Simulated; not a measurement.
# AlIn2N3 (Cmc2_1): G0W0 on DFT+U starts

Wanted: the sensitivity of G0W0 for AlIn2N3 (Cmc2_1) to the U on In d.

Program: an electronic-structure code. Level of theory: G0W0 on a series of starts, plane waves, PAW. Results are calculated unless marked as measured.

### 1. Set-up

It takes space group Cmc2_1 (No. 36, orthorhombic). The conventional cell has a = 10.296 Å, b = 5.926 Å, c = 5.500 Å, α = 90.00°, β = 90.00°, γ = 90.00°. Al has 4 N at 1.90 to 1.92 Å nearest. In has 4 N at 2.18 to 2.20 Å nearest. Nearest to N lie 1 Al at 1.90 Å and 3 In at 2.18 to 2.20 Å. Nearest to N lie 2 Al at 1.91 to 1.92 Å and 2 In at 2.19 Å. Farther neighbours and most contacts between anions are not listed.

As a file:

```xyz
12
Lattice="5.1481 -2.9629 0.0000 5.1481 2.9629 0.0000 0.0000 0.0000 5.5000" Properties=species:S:1:pos:R:3 pbc="T T T"
Al    5.1481    0.9408    5.4407
Al    5.1481   -0.9408    2.6907
In    6.8146   -1.9344    5.4292
In    3.4816   -1.9344    5.4292
In    3.4816    1.9344    2.6792
In    6.8146    1.9344    2.6792
N     6.7019   -1.8841    2.1210
N     3.5943   -1.8841    2.1210
N     3.5943    1.8841    4.8710
N     6.7019    1.8841    4.8710
N     5.1481    0.7784    1.8550
N     5.1481   -0.7784    4.6050
```

The cell and positions are those that the Materials Project relaxed with its own functionals (PBE, PBE+U or r2SCAN), kept fixed.

### 2. Start PBE

G0W0 replaces the xc potential by the self-energy, built once from these orbitals. Only a window of levels is corrected, while the sums run over the empty bands that the input names. This step takes PAW set soft_1 files.

This step: G0W0 on PBE, plane waves, PAW; PAW set soft_1.

Input file input.yaml:

```yaml
crystal:
  lattice:
    - [5.1481021059, -2.9628729689, 0.0]
    - [5.1481021059, 2.9628729689, 0.0]
    - [0.0, 0.0, 5.500038]
  atoms:
    - { symbol: Al, position: [0.341243, 0.658757, 0.989218] }
    - { symbol: Al, position: [0.658757, 0.341243, 0.489218] }
    - { symbol: In, position: [0.988295, 0.335413, 0.987121] }
    - { symbol: In, position: [0.664587, 0.011705, 0.987121] }
    - { symbol: In, position: [0.011705, 0.664587, 0.487121] }
    - { symbol: In, position: [0.335413, 0.988295, 0.487121] }
    - { symbol: "N", position: [0.968855, 0.332959, 0.385637] }
    - { symbol: "N", position: [0.667041, 0.031145, 0.385637] }
    - { symbol: "N", position: [0.031145, 0.667041, 0.885637] }
    - { symbol: "N", position: [0.332959, 0.968855, 0.885637] }
    - { symbol: "N", position: [0.368643, 0.631357, 0.337266] }
    - { symbol: "N", position: [0.631357, 0.368643, 0.837266] }
kpoints:
  mp_grid: { grid: [3, 3, 2] }
hamiltonian:
  xc: pbe
  pseudopotentials: { kind: paw, paw: { folder: soft_1 } }
scf:
  occupations: { method: fixed }
gw:
  n_empty_bands: 699
  ecut_chi: 150.0
  qp_bands: [v4, c4]
  qp_kpoints: band_edges
  screening: { model: contour_deformation }
```

Started as:

```console
dft run input.yaml --threads 2 --pin off --max-ram 92160MiB --backend cuda --events-out ev --progress --plain --runs-dir out --devices 1 --max-vram 13GiB
```

Numbers of over 12 decimals in the logs are rounded to 6 here.

The program printed:

```text
GPUs: using 1 of 1 available (devices: 1).
Engine: dft, x86_64-unknown-linux-gnu
Pseudopotentials: kind: paw
Pseudopotential: Al, paw, valence charge 3, recommended cutoff 420 eV (normal), soft_1/Al.paw
Pseudopotential: In, paw, valence charge 13, recommended cutoff 420 eV (normal), soft_1/In.paw
Pseudopotential: N, paw, valence charge 5, recommended cutoff 420 eV (normal), soft_1/N.paw
Functional definition: PBE
  parameter kappa = 0.804
  parameter beta = 0.066725
  exchange = pbe_x(kappa = kappa, mu = beta*pi^2/3)
  correlation = pbe_c(beta = beta)
device memory: the entry about to start is reckoned to put 2.1 GiB on a device that reports 62.4 GiB free (of which the cap on the GPU budget leaves the run 13.0 GiB)
GPU FFT provider: cuFFT
GPU libraries: cuBLAS 13.8.2, cuFFT 12.4.0, cuSOLVER 12.3.4
Crystal: 12 atoms, lattice volume = 167.786 Å³
Basis set: ecut = 420 eV, 3247 PW (Γ)
Bands: 56, of which v1, the nominal top of the filled ones, is band 44 counted from 1 (43 counted from 0)
Symmetry: 4 space group operations
Space group: Cmc21 (ITA 36), of the structure as read, at distance tolerance 5.5e-5 Å
k-points: 8 of 18
Non-local potential: Al, projectors of the file, l = 0: 2, l = 1: 2, l = 2: 1
Non-local potential: In, projectors of the file, l = 0: 2, l = 1: 2, l = 2: 2, l = 3: 1
Non-local potential: N, projectors of the file, l = 0: 2, l = 1: 2, l = 2: 1
PAW form: soft (Blöchl's): semilocal exchange-correlation on the pseudo side does not see the compensation charge
PAW one-centre angular grid: Al, 110 points (default); XC on 64 Gauss nodes
PAW one-centre angular grid: In, 590 points (default); XC on 64 Gauss nodes
PAW one-centre angular grid: N, 110 points (default); XC on 64 Gauss nodes
Initial density: superposition of atomic densities (chi_scale 0.1, normalization cell, long waves kept (reshape's long-wave potential 0.07 eV rms))
Initial wavefunctions: pseudopotential atomic-orbital guess
GPU buffer pool allocated for 64000 grid points (all kernels)
GPU transforms: local potential and band sums: pruned to the plane-wave sphere, on 40×40×40
Functional: x = pbe(κ = 0.804, μ = 0.219515), c = pbe(β = 0.066725)
SCF iter   1: F=—  HF=-25779.365344 eV  |F-HF|=—  |Δ(HF+E_count)|=         —  Δρ=8.78e-2  dr2=1.66e1  ethr=3.10e-3  ⟨swp⟩=5.0  Hψ=1446  notcnv=0  defer=71
preconditioner: auto → Resta (q_TF=auto, 2.450 Å⁻¹)  ε∞=4.3  [insulator: Δε(μ)=1.770 eV  Ē_g=14.854 eV  n_scr=46 (ndim 8)  ℏωp=26.9 eV  f_vac=0.000  ε∞_Penn≈4.3]
SCF iter   2: F=—  HF=-25775.316926 eV  |F-HF|=—  |Δ(HF+E_count)|=    4.05e0  Δρ=3.78e-2  dr2=1.37e0  ethr=3.10e-3  ⟨swp⟩=3.0  Hψ=943  notcnv=0  defer=78
SCF iter   3: F=—  HF=-25775.094413 eV  |F-HF|=—  |Δ(HF+E_count)|=   2.23e-1  Δρ=1.78e-2  dr2=4.17e-1  ethr=1.56e-3  ⟨swp⟩=2.0  Hψ=428  notcnv=0  defer=76
SCF iter   4: F=—  HF=-25775.046140 eV  |F-HF|=—  |Δ(HF+E_count)|=   4.83e-2  Δρ=2.15e-3  dr2=9.32e-3  ethr=4.74e-4  ⟨swp⟩=2.6  Hψ=566  notcnv=0  defer=80
SCF iter   5: F=—  HF=-25775.051105 eV  |F-HF|=—  |Δ(HF+E_count)|=   4.97e-3  Δρ=1.16e-3  dr2=2.16e-3  ethr=1.06e-5  ⟨swp⟩=2.0  Hψ=744  notcnv=0  defer=80
SCF iter   6: F=—  HF=-25775.052494 eV  |F-HF|=—  |Δ(HF+E_count)|=   1.39e-3  Δρ=8.53e-4  dr2=1.41e-3  ethr=2.45e-6  ⟨swp⟩=2.0  Hψ=677  notcnv=0  defer=80
SCF iter   7: F=—  HF=-25775.052331 eV  |F-HF|=—  |Δ(HF+E_count)|=   1.63e-4  Δρ=1.47e-4  dr2=4.02e-5  ethr=1.60e-6  ⟨swp⟩=2.0  Hψ=567  notcnv=0  defer=79
SCF iter   8: F=—  HF=-25775.052382 eV  |F-HF|=—  |Δ(HF+E_count)|=   5.10e-5  Δρ=2.92e-5  dr2=1.07e-6  ethr=4.56e-8  ⟨swp⟩=2.0  Hψ=675  notcnv=0  defer=45
SCF iter   9: F=-25775.052383 eV  HF=-25775.052383 eV  |F-HF|=4.35e-8  |Δ(HF+E_count)|=   1.34e-6  Δρ=4.76e-6  dr2=3.66e-8  ethr=1.14e-10  ⟨swp⟩=9.8  Hψ=2127  notcnv=0
SCF 1 converged in 9 iterations: F = -25775.052383 eV  dr2 = 3.66e-8
[...]
NSCF: frozen V_eff on 1 k-points
device memory: the entry about to start is reckoned to put 0.9 GiB on a device that reports 55.8 GiB free (of which the cap on the GPU budget leaves the run 13.0 GiB)
NSCF: frozen V_eff on 1 k-points
SCF converged after 9 iterations
Free energy (F): -25775.052383 eV
Harris-Foulkes:  -25775.052383 eV  (|F-HF|=4.35e-8)
Internal energy: -25775.052383 eV  (E = F + TS)
E sigma→0 (E₀):  -25775.052383 eV
Fermi energy:    8.626696 eV
--- Per-component energies (eV) ---
  E_band       = 1.392991
  E_kinetic    = 1693.921397
  E_local      = -5478.931099  (includes V_loc(G=0)·N_el)
  E_nonlocal   = 1542.926057
  E_hartree    = 2179.045279
  E_xc         = -1000.224384
  E_vxc        = -864.059440  (∫ρ·V_xc dr)
  E_paw        = -18553.973756  (= ΣΔE_a)
  E_vpaw       = -1250.561531  (= ΣTr[D̂ρ^β])
  E_aug_tail   = 0.005416  (compensation charges beyond the density's cutoff)
  E_ewald      = -6157.821293
  E_smearing   = -0.000000  (= −TS)
  E_closure    = 0.000000  (closes the sum)
  Σ components = -25775.052383   (vs F -25775.052383, Δ=0.00e0)
--- Band table (eV; the first three rows and the last of 8) ---
  k-point 0: bands = [... 40 lower, 8.0415, 8.5809, 8.6145, 8.6267, 9.5057, 12.0490, 13.6036, 13.9625, ... 8 higher]
  k-point 1: bands = [... 40 lower, 8.3054, 8.3054, 8.3982, 8.3982, 11.7696, 11.7696, 14.4676, 14.4676, ... 8 higher]
  k-point 2: bands = [... 40 lower, 7.5212, 7.8800, 8.2968, 8.3259, 11.2442, 13.0118, 13.1732, 13.8129, ... 8 higher]
  k-point 7: bands = [... 40 lower, 7.6280, 7.6280, 7.9289, 7.9289, 12.6310, 12.6310, 12.7848, 12.7848, ... 8 higher]
--- G₀W₀: contour deformation, 7 samples at zero and on the imaginary axis and 1 off it, 18 q-points, 699 empty bands' worth ---
  eigenvalues of the whole cell's RPA ε∞ on this k-mesh (on a slab, of 1 + 4πα/V) = 14.0882, 14.4728, 14.8089; static W/v taken at q = 0 is 0.069581
  bands read: the sum over 743 bands ends inside a degenerate multiplet in 4 slots, whose members it reads at an even weight; the widest, k=1: bands 743 to 744 (counted from 1) at 1/2 each
  gw.qp_kpoints: band_edges: 7 of 8 stored k-points solved, in 1 pass; an edge of the gap read off the rows below is read off those points alone
    valence top: of the k-points left out ik 5 came nearest to being solved in a further pass, in band 44 (counted from 1, as in the quasiparticle table): it holds the edge there only if its correction is more favourable than any solved in that band by at least 0.570 eV; those differ by 0.068 eV
    conduction bottom: of the k-points left out ik 5 came nearest to being solved in a further pass, in band 46 (counted from 1, as in the quasiparticle table): it holds the edge there only if its correction is more favourable than any solved in that band by at least 3.111 eV; those differ by 0.210 eV
    ik  band        ε_KS         Σx   Σc(E_QP)       V_xc       Z   E_QP_lin       E_QP  E_QP is
     0    41      8.0415   -21.3599     3.0914   -17.8186  0.6988     7.5753     7.5916  root
     0    42      8.5809   -21.7508     3.1306   -18.2087  0.6985     8.1564     8.1694  root
     0    43      8.6145   -21.7261     2.9429   -18.3923  0.7008     8.2121     8.2235  root
     0    44      8.6267   -21.9303     2.9617   -18.5828  0.7005     8.2299     8.2409  root
     0    45      9.5057   -11.1901    -3.3393   -14.7419  0.7371     9.7209     9.7183  root
     0    46     12.0490    -9.8468    -4.4245   -14.5901  0.7436    12.3750    12.3678  root
     0    47     13.6036    -7.3595    -4.4205   -11.9269  0.7456    13.7519    13.7505  root
     0    48     13.9625    -6.6550    -4.3977   -11.1043  0.7514    14.0143    14.0141  root
     1    41      8.3054   -21.5872     3.0517   -18.1088  0.6996     7.8646     7.8788  root
     1    42      8.3054   -21.5872     3.0517   -18.1088  0.6996     7.8646     7.8788  root
     1    43      8.3982   -21.5580     2.9850   -18.1649  0.6994     7.9774     7.9901  root
     1    44      8.3982   -21.5580     2.9850   -18.1649  0.6994     7.9774     7.9901  root
     1    45     11.7696   -11.0613    -4.0120   -15.4164  0.7295    12.1209    12.1127  root
     1    46     11.7696   -11.0613    -4.0120   -15.4164  0.7295    12.1209    12.1127  root
[...]
7    44      7.9289   -20.9673     3.0335   -17.4796  0.6981     7.4577     7.4746  root
     7    45     12.6310    -9.0007    -4.2679   -13.4956  0.7400    12.8613    12.8579  root
     7    46     12.6310    -9.0007    -4.2679   -13.4956  0.7400    12.8613    12.8579  root
     7    47     12.7848    -9.6917    -4.4297   -14.4410  0.7322    13.1116    13.1043  root
     7    48     12.7848    -9.6917    -4.4297   -14.4410  0.7322    13.1116    13.1043  root
```

It took 29 s on 1 × NVIDIA H100 80GB HBM3 (shared by 6 runs) with 2 threads of AMD EPYC 7R13 (Zen 3), shared host; peak memory 2.1 GiB.

Reading the cycles: dr2 is the Hartree energy of the density residual (eV), the measure of convergence; HF is the Harris–Foulkes estimate of the energy, which meets the free energy F at convergence.

Numbers from this step:

```yaml
bands_summed: 743
rpa_eps_infinity_on_this_mesh_eigenvalues: 14.09, 14.47, 14.81
plane_waves_in_the_screening_matrix: 689
q_points_in_the_mesh: 18
g0w0_gap_on_the_mesh: 1.477 eV
k_of_the_valence_top: 0, 0, 0
k_of_the_conduction_bottom: 0, 0, 0
starting_gap_on_the_mesh: 0.8790 eV
z_at_the_valence_top: 0.7005
z_at_the_conduction_bottom: 0.7371
least_direct_g0w0_gap_on_the_computed_points: 1.477 eV
```

The gap on the mesh goes from 0.88 eV to 1.48 eV, a correction of +0.60 eV. Between the two edge states, bare exchange in place of the xc potential would open the gap by 6.90 eV, and correlation takes back 6.30 eV.

### 3. Start PBE+U(In-d,4)

A Hubbard term shifts the chosen shell in the start, and with it the screening and the orbitals.

This step: G0W0 on PBE+U, plane waves, PAW; PAW set soft_1.

input.yaml, as its differences from that of step 2:

```diff
@@ -22,2 +22,5 @@
   xc: pbe
+  hubbard:
+    projectors: ortho-atomic
+    sites: [{ species: In, l: d, u_eff: 4.0 }]
   pseudopotentials: { kind: paw, paw: { folder: soft_1 } }
```

The program printed:

```text
GPUs: using 1 of 1 available (devices: 1).
[...]
GPU FFT provider: cuFFT
GPU libraries: cuBLAS 13.8.2, cuFFT 12.4.0, cuSOLVER 12.3.4
Crystal: 12 atoms, lattice volume = 167.786 Å³
Basis set: ecut = 420 eV, 3247 PW (Γ)
Bands: 56, of which v1, the nominal top of the filled ones, is band 44 counted from 1 (43 counted from 0)
[... 1 set-up line left out ...]
[...]
k-points: 8 of 18
[...]
GPU buffer pool allocated for 64000 grid points (all kernels)
[...]
SCF iter   1: F=—  HF=-25779.273462 eV  |F-HF|=—  |Δ(HF+E_count)|=         —  Δρ=8.84e-2  dr2=1.69e1  ethr=3.10e-3  ⟨swp⟩=5.0  Hψ=1446  notcnv=0  defer=71
[...]
SCF iter  10: F=-25774.877621 eV  HF=-25774.877621 eV  |F-HF|=1.68e-9  |Δ(HF+E_count)|=   1.13e-7  Δρ=1.67e-6  dr2=4.89e-9  ethr=1.14e-10  ⟨swp⟩=11.8  Hψ=1785  notcnv=0
SCF 1 converged in 10 iterations: F = -25774.877621 eV  dr2 = 4.89e-9
[...]
Occupation matrices written to <dir>
[...]
0    41      8.0121   -21.2094     3.0711   -17.7053  0.7006     7.5649     7.5790  root
     0    42      8.5527   -21.6218     3.1136   -18.1117  0.7003     8.1449     8.1562  root
     0    43      8.5811   -21.5690     2.9239   -18.2738  0.7025     8.2002     8.2098  root
     0    44      8.5912   -21.7535     2.9399   -18.4492  0.7023     8.2177     8.2268  root
     0    45      9.5096   -11.1709    -3.3366   -14.7302  0.7396     9.7351     9.7323  root
     0    46     12.0537    -9.8219    -4.4149   -14.5688  0.7463    12.3933    12.3857  root
     0    47     13.6003    -7.2740    -4.4166   -11.8487  0.7484    13.7599    13.7584  root
     0    48     13.9555    -6.5586    -4.3994   -11.0240  0.7540    14.0217    14.0214  root
[...]
7    45     12.6305    -8.9392    -4.2625   -13.4405  0.7428    12.8729    12.8693  root
     7    46     12.6305    -8.9392    -4.2625   -13.4405  0.7428    12.8729    12.8693  root
     7    47     12.7875    -9.6539    -4.4221   -14.4075  0.7348    13.1267    13.1190  root
     7    48     12.7875    -9.6539    -4.4221   -14.4075  0.7348    13.1267    13.1190  root
[key lines of the parts left out:]
SCF converged after 10 iterations
Free energy (F): -25774.877621 eV
Fermi energy:    8.591201 eV
```

It took 18 s on 1 × NVIDIA H100 80GB HBM3 (shared by 6 runs) with 2 threads; peak memory 2.1 GiB.

Numbers from this step:

| Item | Value |
| --- | --- |
| bands summed | 743 |
| RPA ε∞ on this mesh (eigenvalues) | 13.36, 13.55, 13.79 |
| plane waves in the screening matrix | 689 |
| q-points in the mesh | 18 |
| G0W0 gap on the mesh | 1.505 eV |
| k of the valence top | 0, 0, 0 |
| k of the conduction bottom | 0, 0, 0 |
| starting gap on the mesh | 0.9184 eV |
| Z at the valence top | 0.7023 |
| Z at the conduction bottom | 0.7396 |
| least direct G0W0 gap on the computed points | 1.505 eV |

Against the run with 3×3×2 mesh, 699 empty bands, screening to 150 eV, PAW set soft_1 files on PBE, the gap moves by +0.03 eV, while the start moved by +0.04 eV.

### 4. Start PBE+U(In-d,5)

input.yaml, as its differences from that of step 3:

```diff
@@ -24,3 +24,3 @@
     projectors: ortho-atomic
-    sites: [{ species: In, l: d, u_eff: 4.0 }]
+    sites: [{ species: In, l: d, u_eff: 5.0 }]
   pseudopotentials: { kind: paw, paw: { folder: soft_1 } }
```

The program printed:

```text
GPUs: using 1 of 1 available (devices: 1).
[...]
GPU FFT provider: cuFFT
GPU libraries: cuBLAS 13.8.2, cuFFT 12.4.0, cuSOLVER 12.3.4
Crystal: 12 atoms, lattice volume = 167.786 Å³
Basis set: ecut = 420 eV, 3247 PW (Γ)
Bands: 56, of which v1, the nominal top of the filled ones, is band 44 counted from 1 (43 counted from 0)
[... 1 set-up line left out ...]
[...]
k-points: 8 of 18
[...]
0    48     13.9539    -6.5376    -4.3997   -11.0062  0.7546    14.0231    14.0228  root
[...]
7    45     12.6303    -8.9259    -4.2612   -13.4284  0.7433    12.8754    12.8717  root
     7    46     12.6303    -8.9259    -4.2612   -13.4284  0.7433    12.8754    12.8717  root
     7    47     12.7882    -9.6456    -4.4202   -14.4001  0.7354    13.1300    13.1223  root
     7    48     12.7882    -9.6456    -4.4202   -14.4001  0.7354    13.1300    13.1223  root
[key lines of the parts left out:]
SCF converged after 10 iterations
Free energy (F): -25774.838347 eV
Fermi energy:    8.583739 eV
```

The job ended after 16 s (1 × NVIDIA H100 80GB HBM3 (shared by 6 runs) with 2 threads; peak memory 2.1 GiB).

This step gave:

| Property | Result |
| --- | --- |
| bands summed | 743 |
| RPA ε∞ on this mesh (eigenvalues) | 13.22, 13.37, 13.59 |
| plane waves in the screening matrix | 689 |
| G0W0 gap on the mesh | 1.513 eV |
| k of the valence top | 0, 0, 0 |
| k of the conduction bottom | 0, 0, 0 |
| starting gap on the mesh | 0.9267 eV |
| least direct G0W0 gap on the computed points | 1.513 eV |

Against the run with 3×3×2 mesh, 699 empty bands, screening to 150 eV, PAW set soft_1 files on PBE+U(In-d,4), the gap moves by +0.007 eV.

### 5. Start PBE+U(In-d,8)

input.yaml, as its differences from that of step 4:

```diff
@@ -24,3 +24,3 @@
     projectors: ortho-atomic
-    sites: [{ species: In, l: d, u_eff: 5.0 }]
+    sites: [{ species: In, l: d, u_eff: 8.0 }]
   pseudopotentials: { kind: paw, paw: { folder: soft_1 } }
```

The program printed:

```text
GPUs: using 1 of 1 available (devices: 1).
[...]
GPU FFT provider: cuFFT
GPU libraries: cuBLAS 13.8.2, cuFFT 12.4.0, cuSOLVER 12.3.4
Crystal: 12 atoms, lattice volume = 167.786 Å³
Basis set: ecut = 420 eV, 3247 PW (Γ)
Bands: 56, of which v1, the nominal top of the filled ones, is band 44 counted from 1 (43 counted from 0)
[... 1 set-up line left out ...]
[...]
k-points: 8 of 18
[...]
0    48     13.9494    -6.4804    -4.4000   -10.9572  0.7561    14.0265    14.0262  root
[...]
7    45     12.6300    -8.8897    -4.2573   -13.3952  0.7449    12.8820    12.8781  root
     7    46     12.6300    -8.8897    -4.2573   -13.3952  0.7449    12.8820    12.8781  root
     7    47     12.7899    -9.6233    -4.4151   -14.3798  0.7369    13.1390    13.1311  root
     7    48     12.7899    -9.6233    -4.4151   -14.3798  0.7369    13.1390    13.1311  root
[key lines of the parts left out:]
SCF converged after 9 iterations
Free energy (F): -25774.729487 eV
Fermi energy:    8.563999 eV
```

Run time: 15 s. Hardware: 1 × NVIDIA H100 80GB HBM3 (shared by 6 runs) with 2 threads; peak memory 2.1 GiB; 22 s of CPU time.

This step gave:

| Property | Result |
| --- | --- |
| bands summed | 743 |
| RPA ε∞ on this mesh (eigenvalues) | 12.85, 12.91, 13.09 |
| plane waves in the screening matrix | 689 |
| G0W0 gap on the mesh | 1.533 eV |
| k of the valence top | 0, 0, 0 |
| k of the conduction bottom | 0, 0, 0 |
| starting gap on the mesh | 0.9489 eV |
| least direct G0W0 gap on the computed points | 1.533 eV |

Against the run with 3×3×2 mesh, 699 empty bands, screening to 150 eV, PAW set soft_1 files on PBE+U(In-d,5), the gap moves by +0.02 eV, while the start moved by +0.02 eV.

### 6. The series

All with 3×3×2 mesh, 699 empty bands, screening to 150 eV, PAW set soft_1 files. Times are wall times on 1 × NVIDIA H100 80GB HBM3 (shared by 6 runs) with 2 threads of AMD EPYC 7R13 (Zen 3), shared host, good to a factor of about two.

```tsv
U on In d (eV)	starting gap (eV)	G0W0 gap (eV)	shift (eV)	mean RPA ε∞	time
0	0.88	1.48	+0.60	14.46	29 s
4	0.92	1.51	+0.59	13.57	18 s
5	0.93	1.51	+0.59	13.39	16 s
8	0.95	1.53	+0.58	12.95	15 s
```

### 7. What came out

```
PBE           : start 0.88 eV, G0W0 1.48 eV
PBE+U(In-d,4) : start 0.92 eV, G0W0 1.51 eV
PBE+U(In-d,5) : start 0.93 eV, G0W0 1.51 eV
PBE+U(In-d,8) : start 0.95 eV, G0W0 1.53 eV
known limits  : not at the basis limit; no spin-orbit coupling; coarse k mesh
```

What this shows: From 0 to 8 eV the starting gap changes by +0.07 eV and the G0W0 gap by +0.06 eV, while the mean ε∞ goes from 14.46 to 12.95. The correction stays positive over the whole series, so no start here reproduces itself. Bands and cutoff are finite, so the gap is not at the basis limit. The miss can reach some tenths of an eV and take either sign; the mesh is an error of its own. The 3×3×2 mesh is coarse for this cell (its supercell is 11 Å along the shortest edge). The RPA ε∞ on it, from the PBE start, is 14.09, 14.47 and 14.81; such meshes misread the long-range screening, most where the gap is narrow. The many-body steps are scalar-relativistic: spin-orbit coupling is not in them.

[Paths, hosts, dates, memory and timing lines, banners, echoed tables and standing remarks are left out of the program output.]

[Logs are printed without paths, hosts, clocks, repeated set-up lines and the standing remarks that a program may print on its own settings, such as how far it seeks lower states.]

[Runs of the session that timed out or met a known fault of the program may be left out.]

[Cells called generated may have been cut or substituted from an entry of the Crystallography Open Database or the Materials Project.]

[Hosts, paths, dates, database ids (printed as entryN), source tags and the programs' standing remarks are cut or masked in the printed files.]
